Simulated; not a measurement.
# Cu_Zn-H (0) in a 64-atom cell of ZnS (F-43m)

One charge state (0) of a complex in ZnS (F-43m), run in a cell of 64 host atoms with 1 Cu put on a site of the host and 1 H added.

Program: an electronic-structure code. Level of theory: plane-wave PAW DFT, PBE; relaxation and single points of a defect supercell. Results are calculated unless marked as measured.

## Step 1: The starting structure

The cell holds 65 atoms: 31 Zn, 32 S, 1 Cu and 1 H. Its edges and angles: a = 10.887 Å, b = 10.887 Å, c = 10.887 Å, α = 90.0°, β = 90.0°, γ = 90.0°. It derives from ZnS (space group F-43m). Nearest the centre at fractional (0.500, 0.500, 0.500): Cu57 at 0.00 Å, S31 at 2.36 Å, S53 at 2.36 Å, S8 at 2.36 Å, S46 at 2.36 Å, H65 at 3.74 Å, Zn28 at 3.85 Å, Zn50 at 3.85 Å.

Screening for the image-charge correction: ε∞ = 5.95, ε0 = 9.38, from a response run on this crystal (DFPT, PBE) at that run's own cell.

The cell's shortest repeat is 10.9 Å.

## Step 2: Relaxation, PBE

Each atom starts 0.05 Å or so off its site in a random direction: a symmetric start keeps its symmetry, and would miss off-centre moves and Jahn–Teller distortions. Forces are taken at the zone centre alone.

q0.relax_smeared/input.yaml reads:

```yaml
crystal:
  lattice:
    - [10.88705284, 0.0, 0.0]
    - [0.0, 0.0, -10.88705284]
    - [0.0, 10.88705284, 0.0]
  atoms:
    - { symbol: Zn, position: [0.0, 0.0, 0.0] }
    - { symbol: Zn, position: [0.0, 0.25, 0.25] }
    - { symbol: Zn, position: [0.25, 0.0, 0.25] }
    - { symbol: Zn, position: [0.25, 0.25, 0.0] }
    - { symbol: S, position: [0.125, 0.125, 0.375] }
    - { symbol: S, position: [0.125, 0.375, 0.125] }
    - { symbol: S, position: [0.375, 0.125, 0.125] }
    - { symbol: S, position: [0.375, 0.375, 0.375] }
    - { symbol: Zn, position: [0.0, 0.0, 0.5] }
    - { symbol: Zn, position: [0.0, 0.25, 0.75] }
    - { symbol: Zn, position: [0.25, 0.0, 0.75] }
    - { symbol: Zn, position: [0.25, 0.25, 0.5] }
    - { symbol: S, position: [0.125, 0.125, 0.875] }
    - { symbol: S, position: [0.125, 0.375, 0.625] }
    - { symbol: S, position: [0.375, 0.125, 0.625] }
    - { symbol: S, position: [0.375, 0.375, 0.875] }
    - { symbol: Zn, position: [0.0, 0.5, 0.0] }
    - { symbol: Zn, position: [0.0, 0.75, 0.25] }
    - { symbol: Zn, position: [0.25, 0.5, 0.25] }
    - { symbol: Zn, position: [0.25, 0.75, 0.0] }
    - { symbol: S, position: [0.125, 0.625, 0.375] }
    - { symbol: S, position: [0.125, 0.875, 0.125] }
    - { symbol: S, position: [0.375, 0.625, 0.125] }
    - { symbol: S, position: [0.375, 0.875, 0.375] }
    - { symbol: Zn, position: [0.0, 0.5, 0.5] }
    - { symbol: Zn, position: [0.0, 0.75, 0.75] }
    - { symbol: Zn, position: [0.25, 0.5, 0.75] }
    - { symbol: Zn, position: [0.25, 0.75, 0.5] }
    - { symbol: S, position: [0.125, 0.625, 0.875] }
    - { symbol: S, position: [0.125, 0.875, 0.625] }
    - { symbol: S, position: [0.375, 0.625, 0.625] }
    - { symbol: S, position: [0.375, 0.875, 0.875] }
    - { symbol: Zn, position: [0.5, 0.0, 0.0] }
    - { symbol: Zn, position: [0.5, 0.25, 0.25] }
    - { symbol: Zn, position: [0.75, 0.0, 0.25] }
    - { symbol: Zn, position: [0.75, 0.25, 0.0] }
    - { symbol: S, position: [0.625, 0.125, 0.375] }
    - { symbol: S, position: [0.625, 0.375, 0.125] }
    - { symbol: S, position: [0.875, 0.125, 0.125] }
    - { symbol: S, position: [0.875, 0.375, 0.375] }
    - { symbol: Zn, position: [0.5, 0.0, 0.5] }
    - { symbol: Zn, position: [0.5, 0.25, 0.75] }
    - { symbol: Zn, position: [0.75, 0.0, 0.75] }
    - { symbol: Zn, position: [0.75, 0.25, 0.5] }
    - { symbol: S, position: [0.625, 0.125, 0.875] }
    - { symbol: S, position: [0.625, 0.375, 0.625] }
    - { symbol: S, position: [0.875, 0.125, 0.625] }
    - { symbol: S, position: [0.875, 0.375, 0.875] }
    - { symbol: Zn, position: [0.5, 0.5, 0.0] }
    - { symbol: Zn, position: [0.5, 0.75, 0.25] }
    - { symbol: Zn, position: [0.75, 0.5, 0.25] }
    - { symbol: Zn, position: [0.75, 0.75, 0.0] }
    - { symbol: S, position: [0.625, 0.625, 0.375] }
    - { symbol: S, position: [0.625, 0.875, 0.125] }
    - { symbol: S, position: [0.875, 0.625, 0.125] }
    - { symbol: S, position: [0.875, 0.875, 0.375] }
    - { symbol: Cu, position: [0.5, 0.5, 0.5] }
    - { symbol: Zn, position: [0.5, 0.75, 0.75] }
    - { symbol: Zn, position: [0.75, 0.5, 0.75] }
    - { symbol: Zn, position: [0.75, 0.75, 0.5] }
    - { symbol: S, position: [0.625, 0.625, 0.875] }
    - { symbol: S, position: [0.625, 0.875, 0.625] }
    - { symbol: S, position: [0.875, 0.625, 0.625] }
    - { symbol: S, position: [0.875, 0.875, 0.875] }
    - { symbol: H, position: [0.301703, 0.301703, 0.301703] }
  host:
    repeats: [2, 2, 2]
    atoms:
      - { symbol: Zn, position: [0.0, 0.0, 0.0] }
      - { symbol: Zn, position: [0.0, 0.5, 0.5] }
      # ... 6 more atoms of the perfect host
basis:
  ecutwfc: 420
  xc_grid: 2
hamiltonian:
  xc: pbe
kpoints:
  mp_grid: { grid: [1, 1, 1] }
scf:
  occupations: { method: fermi_dirac, width: 0.01 }
  max_iter: 100
output:
  forces: true
  charged_corrections:
    epsilon: 5.95
    static_epsilon: 9.38
    defect_position: [0.5, 0.5, 0.5]
relax:
  f_tol: 0.01
  max_steps: 80
  random_displacement: { amplitude: 0.05, seed: 3334 }
checkpoint:
  write: "../q0.relax_smeared.run"
  compress: false
  write_wavefunctions: true
  write_every: 100000
```

Started as:

```sh
dft run input.yaml --threads 4 --pin off --max-ram 7536MiB --backend cpu --events-out ev --progress --plain --runs-dir out
```

Numbers of over 12 decimals in the logs are rounded to 6 here.

What it wrote:

```text
[... repeated set-up lines and file paths are left out, and long positions are rounded to six places ...]
Engine: dft, aarch64-unknown-linux-gnu
Pseudopotentials: kind: paw
Pseudopotential: Zn, paw, valence charge 12, recommended cutoff 420 eV (normal), Zn.paw
Pseudopotential: S, paw, valence charge 6, recommended cutoff 420 eV (normal), S.paw
Pseudopotential: Cu, paw, valence charge 19, recommended cutoff 420 eV (normal), Cu.paw
Pseudopotential: H, paw, valence charge 1, recommended cutoff 420 eV (normal), H.paw
Functional definition: PBE
  parameter kappa = 0.804
  parameter beta = 0.066725
  exchange = pbe_x(kappa = kappa, mu = beta*pi^2/3)
  correlation = pbe_c(beta = beta)
Crystal: 65 atoms, lattice volume = 1290.420 Å³
Basis set: ecut = 420 eV, 25269 PW (Γ), exchange–correlation on 150×150×150 points (8 copies of the dense FFT grid, shifted against one another)
Bands: 357, of which v1, the nominal top of the filled ones, is band 292 counted from 1 (291 counted from 0)
Symmetry: 1 space group operations
k-points: 1
Non-local potential: Zn, projectors of the file, l = 0: 2, l = 1: 2, l = 2: 3, l = 3: 1
Non-local potential: S, projectors of the file, l = 0: 2, l = 1: 2, l = 2: 2
Non-local potential: Cu, projectors of the file, l = 0: 3, l = 1: 2, l = 2: 3, l = 3: 1
Non-local potential: H, projectors of the file, l = 0: 2, l = 1: 1
PAW form: soft (Blöchl's): semilocal exchange-correlation on the pseudo side does not see the compensation charge
PAW one-centre angular grid: Zn, 590 points (default); XC on 64 Gauss nodes
PAW one-centre angular grid: S, 110 points (default); XC on 64 Gauss nodes
PAW one-centre angular grid: Cu, 590 points (default); XC on 64 Gauss nodes
PAW one-centre angular grid: H, 110 points (default); XC on 64 Gauss nodes
Initial density: superposition of atomic densities (neutral atoms: chi_scale 0, normalization atom), corrected by the library's trained network
Initial wavefunctions: pseudopotential atomic-orbital guess
Functional: x = pbe(κ = 0.804, μ = 0.219515), c = pbe(β = 0.066725)
SCF iter   1: F=—  HF=-138444.820556 eV  |F-HF|=—  |Δ(HF+E_count)|=         —  Δρ=1.12e-3  dr2=2.88e-2  ethr=1.77e-3  ⟨swp⟩=5.0  Hψ=1377  notcnv=0  defer=32
preconditioner: auto → Resta (q_TF=auto, 2.391 Å⁻¹)  ε∞=6.5  [insulator: Δε(μ)=1.494 eV  Ē_g=10.552 eV  σ=0.010 eV  W_gap=1.00  n_scr=304 (ndim 8)  ℏωp=24.8 eV  f_vac=0.032  D(μ)=0.00/eV (n_scr^D=0)  ε∞_Penn≈6.5]
SCF iter   2: F=—  HF=-138444.820363 eV  |F-HF|=—  |Δ(HF+E_count)|=   1.93e-4  Δρ=6.32e-4  dr2=6.96e-3  ethr=4.94e-6  ⟨swp⟩=3.0  Hψ=720  notcnv=0  defer=56
SCF iter   3: F=—  HF=-138444.822704 eV  |F-HF|=—  |Δ(HF+E_count)|=   2.34e-3  Δρ=1.02e-3  dr2=9.36e-3  ethr=1.19e-6  ⟨swp⟩=2.0  Hψ=602  notcnv=0  defer=56
SCF iter   4: F=—  HF=-138444.820985 eV  |F-HF|=—  |Δ(HF+E_count)|=   1.72e-3  Δρ=2.28e-4  dr2=6.37e-4  ethr=1.19e-6  ⟨swp⟩=2.0  Hψ=602  notcnv=0  defer=56
SCF iter   5: F=—  HF=-138444.820865 eV  |F-HF|=—  |Δ(HF+E_count)|=   1.20e-4  Δρ=8.28e-5  dr2=1.21e-4  ethr=1.09e-7  ⟨swp⟩=2.0  Hψ=593  notcnv=0  defer=56
SCF iter   6: F=—  HF=-138444.820901 eV  |F-HF|=—  |Δ(HF+E_count)|=   3.59e-5  Δρ=3.96e-5  dr2=1.85e-5  ethr=2.07e-8  ⟨swp⟩=2.0  Hψ=589  notcnv=0  defer=56
SCF iter   7: F=—  HF=-138444.820907 eV  |F-HF|=—  |Δ(HF+E_count)|=   6.59e-6  Δρ=2.25e-5  dr2=5.45e-6  ethr=3.17e-9  ⟨swp⟩=2.0  Hψ=557  notcnv=0  defer=56
SCF iter   8: F=-138444.820915 eV  HF=-138444.820914 eV  |F-HF|=2.33e-7  |Δ(HF+E_count)|=   7.31e-6  Δρ=3.47e-6  dr2=1.36e-7  ethr=4.28e-10  ⟨swp⟩=4.0  Hψ=1237  notcnv=0
SCF 1 converged in 8 iterations: F = -138444.820915 eV  dr2 = 1.36e-7
  greatest PAW one-centre occupation: 1.000 electrons in one spin orbital (limit 2), on the Cu atom at site 56 (counted from 0), in its partial waves of l = 0
relax step   1: F+E_penalty+E_count = -138444.82091468 eV  Δ(F+E_penalty+E_count) = +0.000e0 eV  max|allowed force component| = 9.144e-1 eV/Å  Δτ_max = 0.0000 Å  (8 SCF iters, dr2 threshold 2.50e-6 eV, accepted)
[... the SCF cycles and remarks between the steps are left out from here to the last step ...]
relax step   2: F+E_penalty+E_count = -138445.58435290 eV  Δ(F+E_penalty+E_count) = -7.634e-1 eV  max|allowed force component| = 5.398e-1 eV/Å  Δτ_max = 0.0970 Å  (7 SCF iters, dr2 threshold 5.23e-5 eV, accepted)
relax step   3: F+E_penalty+E_count = -138445.90228019 eV  Δ(F+E_penalty+E_count) = -3.179e-1 eV  max|allowed force component| = 3.321e-1 eV/Å  Δτ_max = 0.1250 Å  (7 SCF iters, dr2 threshold 1.82e-5 eV, accepted)
relax step   4: F+E_penalty+E_count = -138445.95731878 eV  Δ(F+E_penalty+E_count) = -5.504e-2 eV  max|allowed force component| = 2.673e-1 eV/Å  Δτ_max = 0.0862 Å  (5 SCF iters, dr2 threshold 3.84e-5 eV, accepted)
relax step   5: F+E_penalty+E_count = -138446.05804605 eV  Δ(F+E_penalty+E_count) = -1.007e-1 eV  max|allowed force component| = 1.573e-1 eV/Å  Δτ_max = 0.1925 Å  (7 SCF iters, dr2 threshold 2.71e-5 eV, accepted)
relax step   6: F+E_penalty+E_count = -138446.09749764 eV  Δ(F+E_penalty+E_count) = -3.945e-2 eV  max|allowed force component| = 1.156e-1 eV/Å  Δτ_max = 0.1950 Å  (8 SCF iters, dr2 threshold 8.58e-6 eV, accepted)
relax step   7: F+E_penalty+E_count = -138446.10286656 eV  Δ(F+E_penalty+E_count) = -5.369e-3 eV  max|allowed force component| = 4.031e-2 eV/Å  Δτ_max = 0.0686 Å  (6 SCF iters, dr2 threshold 4.63e-6 eV, accepted)
relax step   8: F+E_penalty+E_count = -138446.10380548 eV  Δ(F+E_penalty+E_count) = -9.389e-4 eV  max|allowed force component| = 2.323e-2 eV/Å  Δτ_max = 0.0229 Å  (7 SCF iters, dr2 threshold 1.98e-7 eV, accepted)
SCF iter   1: F=—  HF=-138446.104829 eV  |F-HF|=—  |Δ(HF+E_count)|=         —  Δρ=4.73e-5  dr2=1.51e-5  ethr=2.50e-8  ⟨swp⟩=5.0  Hψ=1089  notcnv=0  defer=56
SCF iter   2: F=—  HF=-138446.103850 eV  |F-HF|=—  |Δ(HF+E_count)|=   9.79e-4  Δρ=2.36e-5  dr2=3.63e-6  ethr=2.59e-9  ⟨swp⟩=2.0  Hψ=662  notcnv=0  defer=56
SCF iter   3: F=—  HF=-138446.103849 eV  |F-HF|=—  |Δ(HF+E_count)|=   7.08e-7  Δρ=4.60e-6  dr2=2.22e-7  ethr=6.21e-10  ⟨swp⟩=3.0  Hψ=593  notcnv=0  defer=56
SCF iter   4: F=—  HF=-138446.103849 eV  |F-HF|=—  |Δ(HF+E_count)|=   6.66e-8  Δρ=6.82e-6  dr2=4.06e-7  ethr=1.71e-11  ⟨swp⟩=5.0  Hψ=1528  notcnv=0
SCF iter   5: F=-138446.103849 eV  HF=-138446.103849 eV  |F-HF|=9.38e-8  |Δ(HF+E_count)|=   7.86e-8  Δρ=2.97e-6  dr2=7.24e-8  ethr=1.71e-11  ⟨swp⟩=3.0  Hψ=1535  notcnv=0
SCF 9 converged in 5 iterations: F = -138446.103849 eV  dr2 = 7.24e-8
relax step   9: F+E_penalty+E_count = -138446.10384883 eV  Δ(F+E_penalty+E_count) = -4.335e-5 eV  max|allowed force component| = 1.938e-3 eV/Å  Δτ_max = 0.0009 Å  (5 SCF iters, accepted)
NSCF: frozen V_eff on 1 k-points
the band table was solved once a step of the walk had ended and its energy, with any forces and stress, was formed, with the checks that follow a solve (1349 applications of the Hamiltonian). They found nothing against the state; [...]
SCF converged after 5 iterations
Free energy (F): -138446.103849 eV
Harris-Foulkes:  -138446.103849 eV  (|F-HF|=9.38e-8)
Internal energy: -138446.103849 eV  (E = F + TS)
E sigma→0 (E₀):  -138446.103849 eV
Fermi energy:    6.853954 eV
--- Per-component energies (eV) ---
  E_band       = -473.850356
  E_kinetic    = 7804.738493
  E_local      = -70105.684825  (includes V_loc(G=0)·N_el)
  E_nonlocal   = 20359.491209
  E_hartree    = 29479.327465
  E_xc         = -7454.620159
  E_vxc        = -4530.768153  (∫ρ·V_xc dr)
  E_paw        = -77564.985347  (= ΣΔE_a)
  E_vpaw       = -12960.250385  (= ΣTr[D̂ρ^β])
  E_aug_tail   = -0.011727  (compensation charges beyond the density's cutoff)
  E_ewald      = -40964.358958
  E_smearing   = -0.000000  (= −TS)
  E_closure    = 0.000000  (closes the sum)
  Σ components = -138446.103849   (vs F -138446.103849, Δ=0.00e0)
--- Forces (eV/Å), atoms counted from 1 ---
  atom   1  Zn     0.00006312     0.00008468    -0.00006307
  atom   2  Zn     0.00041146     0.00007893    -0.00010586
  [... 5 atoms left out ...]
  atom   8  S      0.00193776     0.00187813    -0.00187575
  [... 3 atoms left out ...]
  atom  12  Zn     0.00026904    -0.00110295    -0.00027512
  [... 6 atoms left out ...]
  atom  19  Zn     0.00040735     0.00026171     0.00109082
  [... 11 atoms left out ...]
  atom  31  S      0.00009308     0.00032498    -0.00029813
  [... 2 atoms left out ...]
  atom  34  Zn    -0.00107183     0.00029853    -0.00046301
  [... 9 atoms left out ...]
  atom  44  Zn     0.00015700    -0.00021232    -0.00003055
  [... 1 atom left out ...]
  atom  46  S      0.00035429     0.00040668     0.00001462
  [... 6 atoms left out ...]
  atom  53  S      0.00042602    -0.00001191    -0.00047315
  [... 3 atoms left out ...]
  atom  57  Cu    -0.00035227    -0.00022290     0.00025161
  [... 7 atoms left out ...]
  atom  65  H     -0.00182993    -0.00186788     0.00182433
  max |Σ_I F_I| component: 4.57e-6 eV/Å
--- Band table (eV) ---
  k-point 0: bands = ["-104.7938", "-62.2363", "-62.1730", "-62.1730", [... 349 left out ...] "12.2847", "12.4140", "12.4422", "12.4422"]
--- Relaxed structure (9 steps of the walk, 9 accepted, 0 SCFs on fresh bases) ---
  F+E_penalty+E_count = -138446.10384883 eV   max|allowed force component| = 1.938e-3 eV/Å
  atoms:
    - { symbol: Zn, position: [-0.000117, 0.000537, 0.000239] }
    - { symbol: Zn, position: [-0.001114, 0.251221, 0.250922] }
    [... 5 atoms left out ...]
    - { symbol: S, position: [0.356281, 0.356936, 0.356637] }
    [... 3 atoms left out ...]
    - { symbol: Zn, position: [0.242188, 0.242842, 0.513356] }
    [... 6 atoms left out ...]
    - { symbol: Zn, position: [0.242185, 0.513653, 0.242543] }
    [... 11 atoms left out ...]
    - { symbol: S, position: [0.373915, 0.625051, 0.624752] }
    [... 2 atoms left out ...]
    - { symbol: Zn, position: [0.512998, 0.242837, 0.242542] }
    [... 9 atoms left out ...]
    - { symbol: Zn, position: [0.750636, 0.252875, 0.502803] }
    [... 1 atom left out ...]
    - { symbol: S, position: [0.624395, 0.374569, 0.624750] }
    [... 6 atoms left out ...]
    - { symbol: S, position: [0.624393, 0.625048, 0.374269] }
    [... 3 atoms left out ...]
    - { symbol: Cu, position: [0.530599, 0.531254, 0.530955] }
    [... 7 atoms left out ...]
    - { symbol: H, position: [0.284371, 0.285025, 0.284731] }
```

Elapsed: 1.7 min, on 4 threads of Arm Neoverse V2, shared host; peak memory 1.7 GiB.

Step by step:

```
step  energy less that of the first step (eV)  largest force component (eV/Å)
   1                                   0.0000                          0.9144
   2                                  -0.7634                          0.5398
   3                                  -1.0814                          0.3321
   4                                  -1.1364                          0.2673
   5                                  -1.2371                          0.1573
   6                                  -1.2766                          0.1156
   7                                  -1.2820                          0.0403
   8                                  -1.2829                          0.0232
   9                                  -1.2829                          0.0019
```

The atoms that moved most (Å, from the sites as typed, ahead of the random displacement, the mean shift of all atoms taken out):

```
atom      dx      dy      dz  length
Cu57   0.334   0.334  -0.334   0.578
  S8  -0.203  -0.203   0.203   0.352
 H65  -0.188  -0.188   0.188   0.326
Zn34   0.142  -0.084   0.084   0.186
Zn19  -0.084  -0.084  -0.142   0.186
Zn12  -0.084   0.142   0.084   0.186
Zn27   0.025   0.008  -0.027   0.038
Zn42   0.027   0.008  -0.025   0.038
```

The largest force component ends at 0.0019 eV/Å, within the tolerance of 0.01 eV/Å. The energy fell by 1.28 eV, counted from the randomly displaced start.

Neighbours of the ideal centre at the end:

```
atom  distance (Å)
Cu57         0.583
 S46         2.354
 S53         2.358
 S31         2.363
  S8         2.704
Zn59         3.822
Zn60         3.824
Zn58         3.827
Zn44         3.832
Zn51         3.834
Zn42         3.835
Zn50         3.839
Zn27         3.840
Zn28         3.842
```

Neighbours of the added atoms: H65: S8 1.36, Zn12 2.57, Zn19 2.57 Å.

(Continued in part 2 of 2.)

[Logs are printed without paths, hosts, clocks, repeated set-up lines and the standing remarks that a program may print on its own settings, such as how far it seeks lower states.]

[Hosts, paths, dates, database ids (printed as entryN), source tags and the programs' standing remarks are cut or masked in the printed files.]

[A defect's name tells the site on which it was built; relaxed atoms can leave that site.]

[For some hosts the program warned that the k-mesh of the response run may be too coarse for force constants and the static dielectric constant; such warnings are not shown here.]
